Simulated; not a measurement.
# One crystal, many levels of theory: PdS2 (layers cut from the bulk crystal)

Aim: the gap of PdS2 (layers cut from the bulk crystal) at several levels of theory on one structure, with the time that each takes.

Calculated with an electronic-structure code; density functionals, hybrids and G0W0, plane waves, PAW.

### Step 1. Starting point

The cell holds 6 atoms: 4 S and 2 Pd. Its edges and angles: a = 5.359 Å, b = 5.474 Å, c = 25.800 Å, α = 90.0°, β = 90.0°, γ = 90.0°. It derives from PdS2. Vacuum lies along c.

The structure was relaxed with PBEsol-D3(BJ). The runs that relaxed it are not among those shown. The default PAW set here is soft_2. Its files were made with PBE. The Coulomb interaction is cut off across the vacuum.

### Step 2. PBEsol on the 4×4×1 mesh

Levels along a band path and on the mesh show where this functional puts the band edges.

This step: DFT, PBEsol, plane waves, PAW.

input.yaml reads:

```yaml
crystal:
  lattice:
    - [5.3589725891, 0.0, 0.0]
    - [0.0, 5.4735729387, 0.0]
    - [0.0, 0.0, 25.8]
  atoms:
    - { symbol: S, position: [0.396071187, 0.8882803099, 0.4748556201] }
    - { symbol: S, position: [0.103928813, 0.3882803099, 0.4748556201] }
    - { symbol: Pd, position: [0.5, 0.5, 0.5] }
    - { symbol: Pd, position: [0.0, 0.0, 0.5] }
    - { symbol: S, position: [0.603928813, 0.1117196901, 0.5251443799] }
    - { symbol: S, position: [0.896071187, 0.6117196901, 0.5251443799] }
  periodic: [true, true, false]
kpoints:
  mp_grid: { grid: [4, 4, 1] }
  band_path:
    path: [[0, 0, 0], [0.5, 0, 0], [0.5, 0.5, 0], [0, 0.5, 0], [0, 0, 0]]
    npoints: 10
hamiltonian:
  xc: pbesol
scf:
  occupations: { method: fermi_dirac, width: 0.02 }
  n_extra_bands: 6
output:
  eigenvalues: true
  forces: true
  stress: true
  write_density: true
  write_potential: true
  elf: true
  volumetric_format: npy
```

Command:

```console
$ dft run input.yaml --threads 4 --pin off --max-ram 17510MiB --backend cpu --events-out ev --progress --plain --runs-dir out
```

Numbers of over 12 decimals in the logs are rounded to 6 here.

Log:

```text
scf.n_extra_bands = 6 over 30 filled bands (N_el = 60.0): the run solves 36 bands
Engine: dft, aarch64-unknown-linux-gnu
Pseudopotentials: kind: paw
Pseudopotential: S, paw, valence charge 6, recommended cutoff 420 eV (normal), S.paw
Pseudopotential: Pd, paw, valence charge 18, recommended cutoff 420 eV (normal), Pd.paw
Functional definition: PBEsol
  exchange = pbesol_x
  correlation = pbesol_c
Crystal: 6 atoms, lattice volume = 756.784 Å³
Basis set: ecut = 420 eV, 14725 PW (Γ), exchange–correlation on 72×80×360 points (8 copies of the dense FFT grid, shifted against one another)
Bands: 36, of which v1, the nominal top of the filled ones, is band 30 counted from 1 (29 counted from 0)
Symmetry: 4 space group operations
Space group: P21/c (ITA 14), of the structure as read, at distance tolerance 9.1e-5 Å
k-points: 9 of 16
Non-local potential: S, projectors of the file, l = 0: 2, l = 1: 2, l = 2: 2
Non-local potential: Pd, projectors of the file, l = 0: 2, l = 1: 2, l = 2: 2, l = 3: 1
PAW form: soft (Blöchl's): semilocal exchange-correlation on the pseudo side does not see the compensation charge
PAW frozen core: S, regenerated for the run's functional, and the local potential with it (the file was generated under x = pbe(κ = 0.804, μ = 0.219515), c = pbe(β = 0.066725))
PAW frozen core: Pd, regenerated for the run's functional, and the local potential with it (the file was generated under x = pbe(κ = 0.804, μ = 0.219515), c = pbe(β = 0.066725))
PAW one-centre angular grid: S, 110 points (default); XC on 64 Gauss nodes
PAW one-centre angular grid: Pd, 590 points (default); XC on 64 Gauss nodes
Initial density: superposition of atomic densities (neutral atoms: chi_scale 0, normalization atom), corrected by the library's trained network
Initial wavefunctions: pseudopotential atomic-orbital guess
Functional: x = pbesol(κ = 0.804, μ = 0.123457), c = pbesol(β = 0.046)
SCF iter   1: F=—  HF=-17354.609732 eV  |F-HF|=—  |Δ(HF+E_count)|=         —  Δρ=2.57e-3  dr2=3.92e-2  ethr=1.77e-3  ⟨swp⟩=17.1  Hψ=2531  notcnv=0
preconditioner: auto → Resta (q_TF=auto, 1.788 Å⁻¹)  ε∞=2.2  [insulator: Δε(μ)=1.428 eV  Ē_g=8.219 eV  σ=0.020 eV  W_gap=1.00  n_scr=78 (ndim 8)  ℏωp=9.0 eV  f_vac=0.806  D(μ)=0.00/eV (n_scr^D=0)  ε∞_Penn≈2.2  vacuum switching on, ρ_ref=4.9e-3 e/Å³]
SCF iter   2: F=—  HF=-17354.607370 eV  |F-HF|=—  |Δ(HF+E_count)|=   2.36e-3  Δρ=1.45e-3  dr2=1.83e-2  ethr=6.53e-5  ⟨swp⟩=3.2  Hψ=892  notcnv=0  defer=18
SCF iter   3: F=—  HF=-17354.605174 eV  |F-HF|=—  |Δ(HF+E_count)|=   2.20e-3  Δρ=7.57e-4  dr2=3.23e-3  ethr=3.05e-5  ⟨swp⟩=2.7  Hψ=590  notcnv=0  defer=18
SCF iter   4: F=—  HF=-17354.605271 eV  |F-HF|=—  |Δ(HF+E_count)|=   9.65e-5  Δρ=3.23e-4  dr2=5.39e-4  ethr=5.38e-6  ⟨swp⟩=2.7  Hψ=572  notcnv=0  defer=18
SCF iter   5: F=—  HF=-17354.605410 eV  |F-HF|=—  |Δ(HF+E_count)|=   1.39e-4  Δρ=5.28e-5  dr2=1.50e-5  ethr=8.98e-7  ⟨swp⟩=3.1  Hψ=685  notcnv=0  defer=18
SCF iter   6: F=—  HF=-17354.605292 eV  |F-HF|=—  |Δ(HF+E_count)|=   1.18e-4  Δρ=1.91e-5  dr2=2.42e-6  ethr=2.50e-8  ⟨swp⟩=2.9  Hψ=654  notcnv=0  defer=18
SCF iter   7: F=-17354.605292 eV  HF=-17354.605292 eV  |F-HF|=5.52e-9  |Δ(HF+E_count)|=   7.35e-9  Δρ=3.43e-6  dr2=7.82e-8  ethr=1.67e-10  ⟨swp⟩=24.7  Hψ=4309  notcnv=0
SCF 1 converged in 7 iterations: F = -17354.605292 eV  dr2 = 7.82e-8
[...]
NSCF: frozen V_eff on 41 k-points
SCF converged after 7 iterations
Free energy (F): -17354.605292 eV
Harris-Foulkes:  -17354.605292 eV  (|F-HF|=5.52e-9)
Internal energy: -17354.605292 eV  (E = F + TS)
E sigma→0 (E₀):  -17354.605292 eV
Fermi energy:    -4.889393 eV
--- Per-component energies (eV) ---
  E_band       = -1490.886900
  E_kinetic    = 1455.645904
  E_local      = -69084.401575  (includes V_loc(G=0)·N_el)
  E_nonlocal   = 552.463598
  E_hartree    = 33517.731834
  E_xc         = -718.959276
  E_vxc        = -770.533310  (∫ρ·V_xc dr)
  E_paw        = -9706.346587  (= ΣΔE_a)
  E_vpaw       = -679.530044  (= ΣTr[D̂ρ^β])
  E_aug_tail   = 0.000397  (compensation charges beyond the density's cutoff)
  E_ewald      = 26628.407566
  E_core_change = 0.852845  (= ΣΔE_core)
  E_smearing   = -0.000000  (= −TS)
  E_closure    = -0.000000  (closes the sum)
  Σ components = -17354.605292   (vs F -17354.605292, Δ=0.00e0)
--- Forces (eV/Å), atoms counted from 1 ---
  atom   1  S      0.00773587     0.00151391    -0.00720118
  atom   2  S     -0.00773587     0.00151391    -0.00720118
  atom   3  Pd     0.00000000     0.00000000     0.00000000
  atom   4  Pd     0.00000000    -0.00000000     0.00000000
  atom   5  S     -0.00773587    -0.00151391     0.00720118
  atom   6  S      0.00773587    -0.00151391     0.00720118
  max |Σ_I F_I| component: 0.00e0 eV/Å
--- 2D stress c σ (N/m, compression-positive) ---
        0.486081       0.000000       0.000000
        0.000000       0.505791       0.000000
        0.000000       0.000000       0.000000
  P = ½ c Tr σ = 0.4959 N/m
--- Band table (eV; the first three rows and the last of 9) ---
  k-point 0: bands = [... 26 lower, -7.1378, -6.4944, -6.4349, -5.5899, -3.3842, -3.1912, -2.9456, -2.2420, ... 2 higher]
  k-point 1: bands = [... 26 lower, -7.1560, -6.6857, -6.4097, -5.6740, -3.5812, -3.5283, -3.0397, -2.3238, ... 2 higher]
  k-point 2: bands = [... 26 lower, -6.8970, -6.8970, -5.8844, -5.8844, -3.6737, -3.6737, -2.9617, -2.9617, ... 2 higher]
  k-point 8: bands = [... 26 lower, -6.9536, -6.9536, -6.5175, -6.5175, -4.1958, -4.1958, -2.1052, -2.1052, ... 2 higher]
```

The job ended after 15 s (4 threads of Arm Neoverse V1, shared host; peak memory 1.2 GiB).

In the SCF lines HF is the Harris–Foulkes energy and dr2 the Hartree energy of the density residual, in eV; the loop may stop once dr2 is under the threshold and the program's other checks hold. Hψ counts applications of the Hamiltonian.

Numbers from this step:

```yaml
filled_bands: 30
gap: 1.388 eV
valence_top_at: k = (0.300, 0.000, 0.000)
conduction_bottom_at: S
least_direct_gap: 1.704 eV
cell_height: 25.8 Å
thickness_between_outer_atoms: 1.297 Å
ionisation_potential_top_face: 5.583 eV
electron_affinity_top_face: 4.196 eV
```

Over mesh and path the gap is 1.388 eV, from k = (0.300, 0.000, 0.000) to k = (0.500, 0.500, 0.000). The least direct gap found is 1.704 eV, at k = (0.400, 0.000, 0.000). On the 4×4×1 mesh alone the same run gives 1.394 eV, so that mesh misses an edge of PBEsol: 1.394 − 1.388 = +0.006 eV.

### Step 3. PBEsol+SOC on the 4×4×1 mesh

This run has two-component orbitals with spin-orbit coupling.

This step: DFT, PBEsol with spin-orbit coupling, plane waves, PAW.

input.yaml, the sections that differ from step 2:

```yaml
kpoints:
  mp_grid: { grid: [4, 4, 1] }
  band_path:
    path:
      - [0.0, 0.0, 0.0]
      - [0.5, 0.0, 0.0]
      - [0.5, 0.5, 0.0]
      - [0.0, 0.5, 0.0]
      - [0.3, 0.0, 0.0]
      - [0.4, 0.0, 0.0]
    npoints: 1
scf:
  occupations: { method: fixed }
  n_extra_bands: 12
magnetization:
  noncollinear: true
  spin_orbit: true
output:
  eigenvalues: true
  forces: true
  stress: true
# crystal, hamiltonian: as in step 2
```

Log:

```text
[...]
non-collinear run that drives no moment, with spin-orbit: no starting moment large enough to seed its density (crystal.atoms[].spin), no starting occupations that ask for one, no magnetisation constraint and no magnetic field, so the semilocal B_xc is pinned to zero
Crystal: 6 atoms, lattice volume = 756.784 Å³
Basis set: ecut = 420 eV, 14725 PW (Γ), exchange–correlation on 72×80×360 points (8 copies of the dense FFT grid, shifted against one another)
Bands: 72, of which v1, the nominal top of the filled ones, is band 60 counted from 1 (59 counted from 0)
Symmetry: 4 space group operations + 4 with time reversal
[...]
k-points: 9 of 16
Projection manifold: j_resolved (fully-relativistic pseudo-atomic orbitals)
[...]
atom   2  S     -0.00525087    -0.00079416    -0.00970156
  atom   3  Pd    -0.00000000     0.00000000     0.00000000
  atom   4  Pd    -0.00000000     0.00000000     0.00000000
  atom   5  S     -0.00525087     0.00079416     0.00970156
  atom   6  S      0.00525087     0.00079416     0.00970156
  max |Σ_I F_I| component: 0.00e0 eV/Å
--- 2D stress c σ (N/m, compression-positive) ---
        0.487774       0.000000       0.000000
        0.000000       0.508139       0.000000
        0.000000       0.000000       0.000000
  P = ½ c Tr σ = 0.4980 N/m
--- Band table (eV; the first three rows and the last of 9) ---
  k-point 0: bands = [... 56 lower, -6.4052, -6.4052, -5.5814, -5.5814, -3.3839, -3.3839, -3.1923, -3.1923, ... 8 higher]
  k-point 1: bands = [... 56 lower, -6.4032, -6.4032, -5.6671, -5.6671, -3.6021, -3.6021, -3.5064, -3.5064, ... 8 higher]
  k-point 2: bands = [... 56 lower, -5.8824, -5.8824, -5.8824, -5.8824, -3.6719, -3.6719, -3.6719, -3.6719, ... 8 higher]
  k-point 8: bands = [... 56 lower, -6.5279, -6.5279, -6.5082, -6.5082, -4.2109, -4.2109, -4.1710, -4.1710, ... 8 higher]
[key lines of the parts left out:]
SCF converged after 9 iterations
Magnetization: |M| = 0.0000 μB,  M = (+0.0000, +0.0000, +0.0000) μB
Free energy (F): -17358.676816 eV
Fermi energy:    -5.581370 eV
```

Elapsed: 70 s, on 4 threads; peak memory 3.1 GiB; 4.6 min of CPU time.

This step gave:

| Property | Result |
| --- | --- |
| gap | 1.369 eV |
| valence top at | k = (0.300, 0.000, 0.000) |
| conduction bottom at | S |
| least direct gap | 1.701 eV |
| cell height | 25.8 Å |
| thickness between outer atoms | 1.297 Å |
| ionisation potential (top face) | 5.580 eV |
| electron affinity (top face) | 4.211 eV |

Over mesh and listed points the gap is 1.369 eV, from k = (0.300, 0.000, 0.000) to k = (0.500, 0.500, 0.000). The least direct gap found is 1.701 eV, at k = (0.400, 0.000, 0.000). On the 4×4×1 mesh alone the same run gives 1.370 eV, so that mesh misses an edge of PBEsol+SOC: 1.370 − 1.369 = +0.001 eV. PBEsol+SOC against PBEsol: 1.369 − 1.388 = −0.019 eV, with the same mesh, set of files (read in its fully relativistic form for the spin-orbit run) and cutoff, and both edges at the same k points. The spin-orbit run sees mesh and listed points alone, so its gap is an upper bound: the coupling can move an edge off these points, and the change over the zone, its sign included where it is small, is not known.

### Step 4. HSE06 on the 2×2×1 mesh

HSE06 mixes in a quarter of exact exchange at short range.

This step: DFT, HSE06, plane waves, PAW.

Edit input.yaml of step 3 so:

```diff
@@ -14,3 +14,3 @@
 kpoints:
-  mp_grid: { grid: [4, 4, 1] }
+  mp_grid: { grid: [2, 2, 1] }
   band_path:
@@ -25,12 +25,11 @@
 hamiltonian:
-  xc: pbesol
+  xc: hse06
 scf:
   occupations: { method: fixed }
-  n_extra_bands: 12
-magnetization:
-  noncollinear: true
-  spin_orbit: true
+  n_extra_bands: 6
 output:
   eigenvalues: true
-  forces: true
-  stress: true
+  write_density: true
+  write_potential: true
+  elf: true
+  volumetric_format: npy
```

Log:

```text
[...]
exact exchange: scf.exx.singularity resolves to wigner_seitz, which cuts the screened interaction at the faces of the exchange supercell's Wigner-Seitz cell, so that each pair interacts once, at the shortest of its separations (the periodic images that this leaves out come, for a point-like exchange hole, to about 0.002 eV on a filled level). The cut falls within the interaction's reach, and what an exchange supercel [...]
[...]
--- Band table (eV) ---
  k-point 0: bands = [... 26 lower, -8.2314, -7.3819, -7.3408, -6.3340, -3.1018, -2.5764, -2.3836, -1.8112, ... 2 higher]
  k-point 1: bands = [... 26 lower, -7.8724, -7.8724, -6.5631, -6.5631, -3.2645, -3.2645, -2.4229, -2.4229, ... 2 higher]
  k-point 2: bands = [... 26 lower, -8.1229, -8.1229, -6.4528, -6.4528, -3.4656, -3.4656, -1.8492, -1.8492, ... 2 higher]
  k-point 3: bands = [... 26 lower, -7.8196, -7.8196, -7.1417, -7.1417, -3.8341, -3.8341, -1.4861, -1.4861, ... 2 higher]
  the weakly bound empty levels are not read free of the cell's end (exact_exchange)
[key lines of the parts left out:]
Free energy (F): -17562.905809 eV
Fermi energy:    -6.334033 eV
```

Wall time 1.9 min (4 threads); peak memory 1.6 GiB.

This step gave:

```
gap                             : 2.433 eV
valence top at                  : k = (0.300, 0.000, 0.000)
conduction bottom at            : S
least direct gap                : 2.746 eV
ionisation potential (top face) : 6.267 eV
electron affinity (top face)    : 3.834 eV
exact-exchange fraction         : 0.25
```

Over mesh and listed points the gap is 2.433 eV, from k = (0.300, 0.000, 0.000) to k = (0.500, 0.500, 0.000). The least direct gap found is 2.746 eV, at k = (0.400, 0.000, 0.000). On the 2×2×1 mesh alone the same run gives 2.500 eV, so that mesh misses an edge of HSE06: 2.500 − 2.433 = +0.067 eV. HSE06 against PBEsol: 2.433 − 1.388 = +1.045 eV. The runs also differ in mesh (4×4×1 and 2×2×1), so how much of this comes from the functional alone is not known. The program's warnings for this run: xc potential rough in thin density.

[end of part 1 of 2]

[Paths, hosts, dates, memory and timing lines, banners, echoed tables and standing remarks are left out of the program output.]

[Logs are printed without paths, hosts, clocks, repeated set-up lines and the standing remarks that a program may print on its own settings, such as how far it seeks lower states.]

[Runs of the session that timed out or met a known fault of the program may be left out.]

[Cells called generated may have been cut or substituted from an entry of the Crystallography Open Database or the Materials Project.]

[Hosts, paths, dates, database ids (printed as entryN), source tags and the programs' standing remarks are cut or masked in the printed files.]
